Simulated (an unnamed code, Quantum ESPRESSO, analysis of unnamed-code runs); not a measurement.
# Preparing BN (P6_3mc) as a host crystal, part 2 of 3

Before any defect goes in: BN (P6_3mc) at rest, and how it screens a charge.

unnamed code; plane-wave PAW DFT, LDA; relaxation of the host's cell and atoms (the session's first sound run).

So far. Step 3 (Dielectric tensors of the host): The principal values of the electronic dielectric tensor are 4.57, 4.57 and 4.73. The principal values of the static dielectric tensor are 6.55, 6.55 and 7.07.

### Step 4. Defect free supercell on its symmetric sites

This cell, the one that will hold the defects, is built from the relaxed host. It is run at the k-points of the defect runs; forces that show here come from the change of settings, chiefly the coarser sampling.

This step: plane-wave PAW DFT, LDA; single point of the defect-free supercell (unnamed code).

System of this step: BN. The cell holds 128 atoms: 64 B and 64 N. Its edges and angles: a = 12.088 Å, b = 12.088 Å, c = 9.757 Å, α = 126.2°, β = 126.2°, γ = 92.6°.

pristine.point/input.yaml

```yaml
crystal:
  lattice:
    - [-7.5696788105, 4.3703560989, 8.3503167952]
    - [7.5696788105, -4.3703560989, 8.3503167952]
    - [2.5232262702, 4.3703560989, -8.3503167952]
  atoms:
    - { symbol: B, position: [0.1668673334, 0.083534, 0.25] }
    - { symbol: B, position: [0.1668673334, 0.333534, 0.0] }
    - { symbol: B, position: [0.4168673334, 0.083534, 0.0] }
    - { symbol: B, position: [0.4168673334, 0.333534, 0.25] }
    - { symbol: B, position: [0.208534, 0.0418673334, 0.0] }
    - { symbol: B, position: [0.208534, 0.2918673334, 0.25] }
    - { symbol: B, position: [0.458534, 0.0418673334, 0.25] }
    - { symbol: B, position: [0.458534, 0.2918673334, 0.0] }
    - { symbol: "N", position: [0.010466, 0.1771326666, 0.0] }
    - { symbol: "N", position: [0.010466, 0.4271326666, 0.25] }
    - { symbol: "N", position: [0.260466, 0.1771326666, 0.25] }
    - { symbol: "N", position: [0.260466, 0.4271326666, 0.0] }
    - { symbol: "N", position: [0.0521326666, 0.135466, 0.25] }
    - { symbol: "N", position: [0.0521326666, 0.385466, 0.0] }
    - { symbol: "N", position: [0.3021326666, 0.135466, 0.0] }
    - { symbol: "N", position: [0.3021326666, 0.385466, 0.25] }
    - { symbol: B, position: [0.1668673334, 0.083534, 0.75] }
    - { symbol: B, position: [0.1668673334, 0.333534, 0.5] }
    - { symbol: B, position: [0.4168673334, 0.083534, 0.5] }
    - { symbol: B, position: [0.4168673334, 0.333534, 0.75] }
    - { symbol: B, position: [0.208534, 0.0418673334, 0.5] }
    - { symbol: B, position: [0.208534, 0.2918673334, 0.75] }
    - { symbol: B, position: [0.458534, 0.0418673334, 0.75] }
    - { symbol: B, position: [0.458534, 0.2918673334, 0.5] }
    - { symbol: "N", position: [0.010466, 0.1771326666, 0.5] }
    - { symbol: "N", position: [0.010466, 0.4271326666, 0.75] }
    - { symbol: "N", position: [0.260466, 0.1771326666, 0.75] }
    - { symbol: "N", position: [0.260466, 0.4271326666, 0.5] }
    - { symbol: "N", position: [0.0521326666, 0.135466, 0.75] }
    - { symbol: "N", position: [0.0521326666, 0.385466, 0.5] }
    - { symbol: "N", position: [0.3021326666, 0.135466, 0.5] }
    - { symbol: "N", position: [0.3021326666, 0.385466, 0.75] }
    - { symbol: B, position: [0.1668673334, 0.583534, 0.25] }
    - { symbol: B, position: [0.1668673334, 0.833534, 0.0] }
    - { symbol: B, position: [0.4168673334, 0.583534, 0.0] }
    - { symbol: B, position: [0.4168673334, 0.833534, 0.25] }
    - { symbol: B, position: [0.208534, 0.5418673334, 0.0] }
    - { symbol: B, position: [0.208534, 0.7918673334, 0.25] }
    - { symbol: B, position: [0.458534, 0.5418673334, 0.25] }
    - { symbol: B, position: [0.458534, 0.7918673334, 0.0] }
    - { symbol: "N", position: [0.010466, 0.6771326666, 0.0] }
    - { symbol: "N", position: [0.010466, 0.9271326666, 0.25] }
    - { symbol: "N", position: [0.260466, 0.6771326666, 0.25] }
    - { symbol: "N", position: [0.260466, 0.9271326666, 0.0] }
    - { symbol: "N", position: [0.0521326666, 0.635466, 0.25] }
    - { symbol: "N", position: [0.0521326666, 0.885466, 0.0] }
    - { symbol: "N", position: [0.3021326666, 0.635466, 0.0] }
    - { symbol: "N", position: [0.3021326666, 0.885466, 0.25] }
    - { symbol: B, position: [0.1668673334, 0.583534, 0.75] }
    - { symbol: B, position: [0.1668673334, 0.833534, 0.5] }
    - { symbol: B, position: [0.4168673334, 0.583534, 0.5] }
    - { symbol: B, position: [0.4168673334, 0.833534, 0.75] }
    - { symbol: B, position: [0.208534, 0.5418673334, 0.5] }
    - { symbol: B, position: [0.208534, 0.7918673334, 0.75] }
    - { symbol: B, position: [0.458534, 0.5418673334, 0.75] }
    - { symbol: B, position: [0.458534, 0.7918673334, 0.5] }
    - { symbol: "N", position: [0.010466, 0.6771326666, 0.5] }
    - { symbol: "N", position: [0.010466, 0.9271326666, 0.75] }
    - { symbol: "N", position: [0.260466, 0.6771326666, 0.75] }
    - { symbol: "N", position: [0.260466, 0.9271326666, 0.5] }
    - { symbol: "N", position: [0.0521326666, 0.635466, 0.75] }
    - { symbol: "N", position: [0.0521326666, 0.885466, 0.5] }
    - { symbol: "N", position: [0.3021326666, 0.635466, 0.5] }
    - { symbol: "N", position: [0.3021326666, 0.885466, 0.75] }
    - { symbol: B, position: [0.6668673334, 0.083534, 0.25] }
    - { symbol: B, position: [0.6668673334, 0.333534, 0.0] }
    - { symbol: B, position: [0.9168673334, 0.083534, 0.0] }
    - { symbol: B, position: [0.9168673334, 0.333534, 0.25] }
    - { symbol: B, position: [0.708534, 0.0418673334, 0.0] }
    - { symbol: B, position: [0.708534, 0.2918673334, 0.25] }
    - { symbol: B, position: [0.958534, 0.0418673334, 0.25] }
    - { symbol: B, position: [0.958534, 0.2918673334, 0.0] }
    - { symbol: "N", position: [0.510466, 0.1771326666, 0.0] }
    - { symbol: "N", position: [0.510466, 0.4271326666, 0.25] }
    - { symbol: "N", position: [0.760466, 0.1771326666, 0.25] }
    - { symbol: "N", position: [0.760466, 0.4271326666, 0.0] }
    - { symbol: "N", position: [0.5521326666, 0.135466, 0.25] }
    - { symbol: "N", position: [0.5521326666, 0.385466, 0.0] }
    - { symbol: "N", position: [0.8021326666, 0.135466, 0.0] }
    - { symbol: "N", position: [0.8021326666, 0.385466, 0.25] }
    - { symbol: B, position: [0.6668673334, 0.083534, 0.75] }
    - { symbol: B, position: [0.6668673334, 0.333534, 0.5] }
    - { symbol: B, position: [0.9168673334, 0.083534, 0.5] }
    - { symbol: B, position: [0.9168673334, 0.333534, 0.75] }
    - { symbol: B, position: [0.708534, 0.0418673334, 0.5] }
    - { symbol: B, position: [0.708534, 0.2918673334, 0.75] }
    - { symbol: B, position: [0.958534, 0.0418673334, 0.75] }
    - { symbol: B, position: [0.958534, 0.2918673334, 0.5] }
    - { symbol: "N", position: [0.510466, 0.1771326666, 0.5] }
    - { symbol: "N", position: [0.510466, 0.4271326666, 0.75] }
    - { symbol: "N", position: [0.760466, 0.1771326666, 0.75] }
    - { symbol: "N", position: [0.760466, 0.4271326666, 0.5] }
    - { symbol: "N", position: [0.5521326666, 0.135466, 0.75] }
    - { symbol: "N", position: [0.5521326666, 0.385466, 0.5] }
    - { symbol: "N", position: [0.8021326666, 0.135466, 0.5] }
    - { symbol: "N", position: [0.8021326666, 0.385466, 0.75] }
    - { symbol: B, position: [0.6668673334, 0.583534, 0.25] }
    - { symbol: B, position: [0.6668673334, 0.833534, 0.0] }
    - { symbol: B, position: [0.9168673334, 0.583534, 0.0] }
    - { symbol: B, position: [0.9168673334, 0.833534, 0.25] }
    - { symbol: B, position: [0.708534, 0.5418673334, 0.0] }
    - { symbol: B, position: [0.708534, 0.7918673334, 0.25] }
    - { symbol: B, position: [0.958534, 0.5418673334, 0.25] }
    - { symbol: B, position: [0.958534, 0.7918673334, 0.0] }
    - { symbol: "N", position: [0.510466, 0.6771326666, 0.0] }
    - { symbol: "N", position: [0.510466, 0.9271326666, 0.25] }
    - { symbol: "N", position: [0.760466, 0.6771326666, 0.25] }
    - { symbol: "N", position: [0.760466, 0.9271326666, 0.0] }
    - { symbol: "N", position: [0.5521326666, 0.635466, 0.25] }
    - { symbol: "N", position: [0.5521326666, 0.885466, 0.0] }
    - { symbol: "N", position: [0.8021326666, 0.635466, 0.0] }
    - { symbol: "N", position: [0.8021326666, 0.885466, 0.25] }
    - { symbol: B, position: [0.6668673334, 0.583534, 0.75] }
    - { symbol: B, position: [0.6668673334, 0.833534, 0.5] }
    - { symbol: B, position: [0.9168673334, 0.583534, 0.5] }
    - { symbol: B, position: [0.9168673334, 0.833534, 0.75] }
    - { symbol: B, position: [0.708534, 0.5418673334, 0.5] }
    - { symbol: B, position: [0.708534, 0.7918673334, 0.75] }
    - { symbol: B, position: [0.958534, 0.5418673334, 0.75] }
    - { symbol: B, position: [0.958534, 0.7918673334, 0.5] }
    - { symbol: "N", position: [0.510466, 0.6771326666, 0.5] }
    - { symbol: "N", position: [0.510466, 0.9271326666, 0.75] }
    - { symbol: "N", position: [0.760466, 0.6771326666, 0.75] }
    - { symbol: "N", position: [0.760466, 0.9271326666, 0.5] }
    - { symbol: "N", position: [0.5521326666, 0.635466, 0.75] }
    - { symbol: "N", position: [0.5521326666, 0.885466, 0.5] }
    - { symbol: "N", position: [0.8021326666, 0.635466, 0.5] }
    - { symbol: "N", position: [0.8021326666, 0.885466, 0.75] }
basis:
  ecutwfc: 420
  xc_grid: 2
hamiltonian:
  xc: lda
kpoints:
  mp_grid: { grid: [1, 1, 1], shift: [0.25, 0.25, 0.25] }
scf:
  occupations: { method: fermi_dirac, width: 0.01 }
  max_iter: 80
output:
  forces: true
```

Started as:

```console
$ dft run input.yaml --threads 4 --pin off --max-ram 15073MiB --backend cpu --events-out ev --progress --plain --runs-dir out
```

Numbers of over 12 decimals in the logs are rounded to 6 here.

The program printed:

```text
[...]
Crystal: 128 atoms, lattice volume = 736.658 Å³
Basis set: ecut = 420 eV, 14419 PW (Γ), exchange–correlation on 162×162×144 points (8 copies of the dense FFT grid, shifted against one another)
Bands: 384, of which v1, the nominal top of the filled ones, is band 256 counted from 1 (255 counted from 0)
Symmetry: 128 space group operations
[...]
k-points: 1
[...]
SCF iter   1: F=—  HF=-33692.755908 eV  |F-HF|=—  |Δ(HF+E_count)|=         —  Δρ=1.07e-2  dr2=6.65e-1  ethr=1.77e-3  ⟨swp⟩=6.0  Hψ=1648  notcnv=0  defer=31
[...]
SCF iter   3: F=—  HF=-33692.546077 eV  |F-HF|=—  |Δ(HF+E_count)|=   8.90e-3  Δρ=1.51e-3  dr2=6.82e-3  ethr=7.84e-6  ⟨swp⟩=3.0  Hψ=520  notcnv=0  defer=35
automatic band count: iteration 3 solves 297 bands in place of 384: the levels show a gap, and the empty bands left out lie too high to hold charge; the band table lists the bands solved (type scf.n_extra_bands for more)
SCF iter   4: F=—  HF=-33692.544222 eV  |F-HF|=—  |Δ(HF+E_count)|=   1.86e-3  Δρ=8.46e-5  dr2=3.49e-5  ethr=1.33e-6  ⟨swp⟩=1.0  Hψ=262  notcnv=0  defer=35
[...]
SCF iter   6: F=-33692.545259 eV  HF=-33692.545259 eV  |F-HF|=1.22e-9  |Δ(HF+E_count)|=   8.70e-8  Δρ=1.94e-6  dr2=1.53e-8  ethr=1.44e-10  ⟨swp⟩=3.0  Hψ=813  notcnv=0
SCF 1 converged in 6 iterations: F = -33692.545259 eV  dr2 = 1.53e-8
[...]
SCF converged after 6 iterations
Free energy (F): -33692.545259 eV
[...]
Internal energy: -33692.545259 eV  (E = F + TS)
E sigma→0 (E₀):  -33692.545259 eV
Fermi energy:    14.102005 eV
[...]
--- Forces (eV/Å), atoms counted from 1 ---
  atom   1  B     -0.03945762     0.02278087     0.01805044
  atom   2  B     -0.03945762     0.02278087     0.01805044
  atom   3  B     -0.03945762     0.02278087     0.01805044
  atom   4  B     -0.03945762     0.02278087     0.01805044
  atom   5  B      0.03945762    -0.02278087     0.01805044
  atom   6  B      0.03945762    -0.02278087     0.01805044
  atom   7  B      0.03945762    -0.02278087     0.01805044
  atom   8  B      0.03945762    -0.02278087     0.01805044
  atom   9  N     -0.04092234     0.02362653    -0.01804344
  atom  10  N     -0.04092234     0.02362653    -0.01804344
  atom  11  N     -0.04092234     0.02362653    -0.01804344
  atom  12  N     -0.04092234     0.02362653    -0.01804344
  atom  13  N      0.04092234    -0.02362653    -0.01804344
  atom  14  N      0.04092234    -0.02362653    -0.01804344
  atom  15  N      0.04092234    -0.02362653    -0.01804344
  atom  16  N      0.04092234    -0.02362653    -0.01804344
  atom  17  B     -0.03945762     0.02278087     0.01805044
  atom  18  B     -0.03945762     0.02278087     0.01805044
  atom  19  B     -0.03945762     0.02278087     0.01805044
  atom  20  B     -0.03945762     0.02278087     0.01805044
  atom  21  B      0.03945762    -0.02278087     0.01805044
  atom  22  B      0.03945762    -0.02278087     0.01805044
  atom  23  B      0.03945762    -0.02278087     0.01805044
  atom  24  B      0.03945762    -0.02278087     0.01805044
  atom  25  N     -0.04092234     0.02362653    -0.01804344
  atom  26  N     -0.04092234     0.02362653    -0.01804344
  atom  27  N     -0.04092234     0.02362653    -0.01804344
  atom  28  N     -0.04092234     0.02362653    -0.01804344
  atom  29  N      0.04092234    -0.02362653    -0.01804344
  atom  30  N      0.04092234    -0.02362653    -0.01804344
  atom  31  N      0.04092234    -0.02362653    -0.01804344
  atom  32  N      0.04092234    -0.02362653    -0.01804344
  atom  33  B     -0.03945762     0.02278087     0.01805044
  atom  34  B     -0.03945762     0.02278087     0.01805044
  atom  35  B     -0.03945762     0.02278087     0.01805044
  atom  36  B     -0.03945762     0.02278087     0.01805044
  atom  37  B      0.03945762    -0.02278087     0.01805044
  atom  38  B      0.03945762    -0.02278087     0.01805044
  atom  39  B      0.03945762    -0.02278087     0.01805044
  atom  40  B      0.03945762    -0.02278087     0.01805044
[...]
atom 117  B      0.03945762    -0.02278087     0.01805044
  atom 118  B      0.03945762    -0.02278087     0.01805044
  atom 119  B      0.03945762    -0.02278087     0.01805044
  atom 120  B      0.03945762    -0.02278087     0.01805044
  atom 121  N     -0.04092234     0.02362653    -0.01804344
  atom 122  N     -0.04092234     0.02362653    -0.01804344
  atom 123  N     -0.04092234     0.02362653    -0.01804344
  atom 124  N     -0.04092234     0.02362653    -0.01804344
  atom 125  N      0.04092234    -0.02362653    -0.01804344
  atom 126  N      0.04092234    -0.02362653    -0.01804344
  atom 127  N      0.04092234    -0.02362653    -0.01804344
  atom 128  N      0.04092234    -0.02362653    -0.01804344
  max |Σ_I F_I| component: 4.48e-4 eV/Å
```

The job ended after 12 s (4 threads of Arm Neoverse V1, shared host; peak memory 1.6 GiB).

[end of part 2 of 3]

[Logs are printed without paths, hosts, clocks, repeated set-up lines and the standing remarks that a program may print on its own settings, such as how far it seeks lower states.]

[Hosts, paths, dates, database ids (printed as entryN), source tags and the programs' standing remarks are cut or masked in the printed files.]

[Runs of the host that timed out are not shown.]

[For some hosts the program warned that the k-mesh of the response run may be too coarse for force constants and the static dielectric constant; such warnings are not always shown.]

[This study's Quantum ESPRESSO runs used version 7.5.]
